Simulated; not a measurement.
## SnS2 (I-42d): how G0W0 depends on its starting point

Aim: G0W0 for SnS2 (I-42d) on several starting functionals, at one mesh, band count and screening cutoff.

Main program and level: unnamed code; G0W0 on several functionals, plane waves, PAW.

Report form: the programs' logs are mostly left out.

In doubt: masses and optical values from hybrid runs of this build are listed as unsure (steps 3, 4), which bears on the screening that GW takes from such a start.

### 1. Set-up

It takes space group I-42d (No. 122, tetragonal). Conventional cell: a = 5.926 Å, b = 5.926 Å, c = 9.822 Å, α = 90.00°, β = 90.00°, γ = 90.00°. Nearest to Sn lie 4 S at 2.41 Å. S has 2 Sn at 2.41 Å nearest. Farther neighbours and most contacts between anions are not listed.

As a file:

```cif
data_structure
_symmetry_space_group_name_H-M 'I-42d'
_symmetry_Int_Tables_number 122
_cell_length_a 5.9265
_cell_length_b 5.9265
_cell_length_c 9.8222
_cell_angle_alpha 90.000
_cell_angle_beta 90.000
_cell_angle_gamma 90.000
_cell_volume 344.99
loop_
_atom_site_label
_atom_site_type_symbol
_atom_site_symmetry_multiplicity
_atom_site_Wyckoff_symbol
_atom_site_fract_x
_atom_site_fract_y
_atom_site_fract_z
_atom_site_occupancy
Sn1 Sn 4 a 0.00000 0.50000 0.25000 1
S1 S 8 d 0.75526 0.75000 0.12500 1
```

The cell and positions are those that the Materials Project relaxed with its own functionals (PBE, PBE+U or r2SCAN), kept fixed. This is not the form that SnS2 usually takes at ambient conditions.

### 2. G0W0 on LDA

Now the one-shot GW correction: screening in the RPA, then the self-energy of the levels asked for. This step takes PAW set soft_1 files.

This step: G0W0 on LDA, plane waves, PAW; PAW set soft_1.

The input, input.yaml:

```yaml
crystal:
  lattice:
    - [-2.9632485248, 2.9632485248, 4.9111193577]
    - [2.9632485248, -2.9632485248, 4.9111193577]
    - [2.9632485248, 2.9632485248, -4.9111193577]
  atoms:
    - { symbol: Sn, position: [0.75, 0.25, 0.5] }
    - { symbol: Sn, position: [0.0, 0.0, 0.0] }
    - { symbol: S, position: [0.875, 0.880262, 0.505262] }
    - { symbol: S, position: [0.119738, 0.625, 0.994738] }
    - { symbol: S, position: [0.375, 0.369738, 0.494738] }
    - { symbol: S, position: [0.630262, 0.125, 0.005262] }
kpoints:
  mp_grid: { grid: [4, 4, 4] }
hamiltonian:
  xc: lda
  pseudopotentials: { kind: paw, paw: { folder: soft_1 }, xc_functional: pbe }
scf:
  occupations: { method: fixed }
gw:
  n_empty_bands: 476
  ecut_chi: 114
  qp_bands: [v2, c2]
  qp_kpoints: band_edges
  screening: { model: contour_deformation }
```

Command:

```
$ dft run input.yaml --threads 2 --pin off --max-ram 73728MiB --backend cuda --events-out ev --progress --plain --runs-dir out --devices 1 --max-vram 13GiB
```

Run time: 50 s. Hardware: 1 × NVIDIA H100 80GB HBM3 (shared by 6 runs) with 2 threads of AMD EPYC 7R13 (Zen 3), shared host; peak memory 2 GiB.

Numbers from this step:

* bands summed: 502
* RPA ε∞ on this mesh (eigenvalues): 5.368, 5.368, 5.848
* plane waves in the screening matrix: 485
* q-points in the mesh: 64
* G0W0 gap on the mesh: 2.947 eV
* k of the valence top: 0, 0, 0
* k of the conduction bottom: 0, 0, 0
* starting gap on the mesh: 1.713 eV
* Z at the valence top: 0.7301
* Z at the conduction bottom: 0.7681
* least direct G0W0 gap on the computed points: 2.947 eV

The gap on the mesh goes from 1.71 eV to 2.95 eV, a correction of +1.23 eV. Between the two edge states, bare exchange in place of the xc potential would open the gap by 6.78 eV, and correlation takes back 5.55 eV.

### 3. G0W0 on HSE06

One-shot GW remembers its start. Another functional's orbitals and levels show by how much.

This step: G0W0 on HSE06, plane waves, PAW; PAW set soft_1.

input.yaml: that of step 2 with these lines changed.

```diff
@@ -15,4 +15,4 @@
 hamiltonian:
-  xc: lda
-  pseudopotentials: { kind: paw, paw: { folder: soft_1 }, xc_functional: pbe }
+  xc: hse06
+  pseudopotentials: { kind: paw, paw: { folder: soft_1 } }
 scf:
```

It took 79 s on 1 × NVIDIA H100 80GB HBM3 (shared by 6 runs) with 2 threads; peak memory 2.2 GiB; 82 s of CPU time.

Numbers from this step:

```
bands summed                                 : 502
RPA ε∞ on this mesh (eigenvalues)            : 4.058, 4.058, 4.223
plane waves in the screening matrix          : 485
q-points in the mesh                         : 64
G0W0 gap on the mesh                         : 3.615 eV
k of the valence top                         : 0, 0, 0
k of the conduction bottom                   : 0, 0, 0
starting gap on the mesh                     : 2.967 eV
Z at the valence top                         : 0.7731
Z at the conduction bottom                   : 0.8060
least direct G0W0 gap on the computed points : 3.615 eV
```

Against the run with 4×4×4 mesh, 476 empty bands, screening to 114 eV, PAW set soft_1 files on LDA, the gap moves by +0.67 eV, while the start moved by +1.25 eV.

### 4. G0W0 on PBE0

This step: G0W0 on PBE0, plane waves, PAW; PAW set soft_1.

input.yaml: that of step 3 with these lines changed.

```diff
@@ -15,3 +15,3 @@
 hamiltonian:
-  xc: hse06
+  xc: pbe0
   pseudopotentials: { kind: paw, paw: { folder: soft_1 } }
```

Wall time 95 s (1 × NVIDIA H100 80GB HBM3 (shared by 6 runs) with 2 threads); peak memory 2.2 GiB.

Numbers from this step:

```yaml
bands_summed: 502
rpa_eps_infinity_on_this_mesh_eigenvalues: 3.769, 3.769, 3.882
plane_waves_in_the_screening_matrix: 485
g0w0_gap_on_the_mesh: 3.826 eV
k_of_the_valence_top: 0, 0, 0
k_of_the_conduction_bottom: 0, 0, 0
starting_gap_on_the_mesh: 3.651 eV
least_direct_g0w0_gap_on_the_computed_points: 3.826 eV
```

Against the run with 4×4×4 mesh, 476 empty bands, screening to 114 eV, PAW set soft_1 files on HSE06, the gap moves by +0.21 eV, while the start moved by +0.68 eV.

### 5. The starts together

All on the 4×4×4 mesh with 476 empty bands and screening to 114 eV. Times are wall times on 1 × NVIDIA H100 80GB HBM3 (shared by 6 runs) with 2 threads of AMD EPYC 7R13 (Zen 3), shared host, good to a factor of about two.

| start | starting gap (eV) | shift (eV) | G0W0 gap (eV) | RPA ε∞ (harmonic mean) | Z (valence, conduction) | time |
| --- | --- | --- | --- | --- | --- | --- |
| LDA | 1.71 | +1.23 | 2.95 | 5.52 | 0.73, 0.77 | 50 s |
| HSE06 | 2.97 | +0.65 | 3.61 | 4.11 | 0.77, 0.81 | 79 s |
| PBE0 | 3.65 | +0.18 | 3.83 | 3.81 | 0.79, 0.82 | 95 s |

The parts of the quasiparticle energy at the two band edges (eV; QP = start + Σx + Σc − Vxc):

| run | edge | start | Σx | Σc | Vxc | Z | QP |
| --- | --- | --- | --- | --- | --- | --- | --- |
| LDA | valence top | 3.55 | -18.33 | 2.11 | -15.63 | 0.73 | 2.96 |
| LDA | conduction bottom | 5.26 | -10.25 | -3.44 | -14.33 | 0.77 | 5.90 |
| HSE06 | valence top | 3.08 | -18.48 | 1.93 | -16.19 | 0.77 | 2.72 |
| HSE06 | conduction bottom | 6.05 | -9.83 | -3.38 | -13.50 | 0.81 | 6.34 |
| PBE0 | valence top | 2.71 | -18.50 | 1.81 | -16.57 | 0.79 | 2.60 |
| PBE0 | conduction bottom | 6.36 | -9.79 | -3.31 | -13.16 | 0.82 | 6.43 |

For a hybrid start, Vxc holds its share of exact exchange.

### 6. What came out

- G0W0@LDA: 2.95 eV (start 1.71 eV)
- G0W0@HSE06: 3.61 eV (start 2.97 eV)
- G0W0@PBE0: 3.83 eV (start 3.65 eV)
- known limits: not at the basis limit; no spin-orbit coupling

In words: The starting gaps span 1.94 eV and the G0W0 gaps 0.88 eV. Between LDA and PBE0, 0.88 eV of the 1.94 eV survives, 45 %. PBE0 screens less than LDA (ε∞ 3.81 against 5.52). Of the 0.88 eV by which its G0W0 gap is higher, the correlation part gives +0.43 eV, and exchange with the one-particle terms, which follow the orbitals, +0.45 eV. The smallest correction, +0.18 eV, is on PBE0, the start nearest to reproducing itself. Bands and cutoff are finite, so the gap is not at the basis limit. The miss can reach some tenths of an eV and take either sign; the mesh is an error of its own. The many-body steps are scalar-relativistic: spin-orbit coupling is not in them.

[Paths, hosts, dates, memory and timing lines, banners, echoed tables and standing remarks are left out of the program output.]

[Logs are printed without paths, hosts, clocks, repeated set-up lines and the standing remarks that a program may print on its own settings, such as how far it seeks lower states.]

[Runs of the session that timed out or met a known fault of the program may be left out.]

[Cells called generated may have been cut or substituted from an entry of the Crystallography Open Database or the Materials Project.]

[Hosts, paths, dates, database ids (printed as entryN), source tags and the programs' standing remarks are cut or masked in the printed files.]
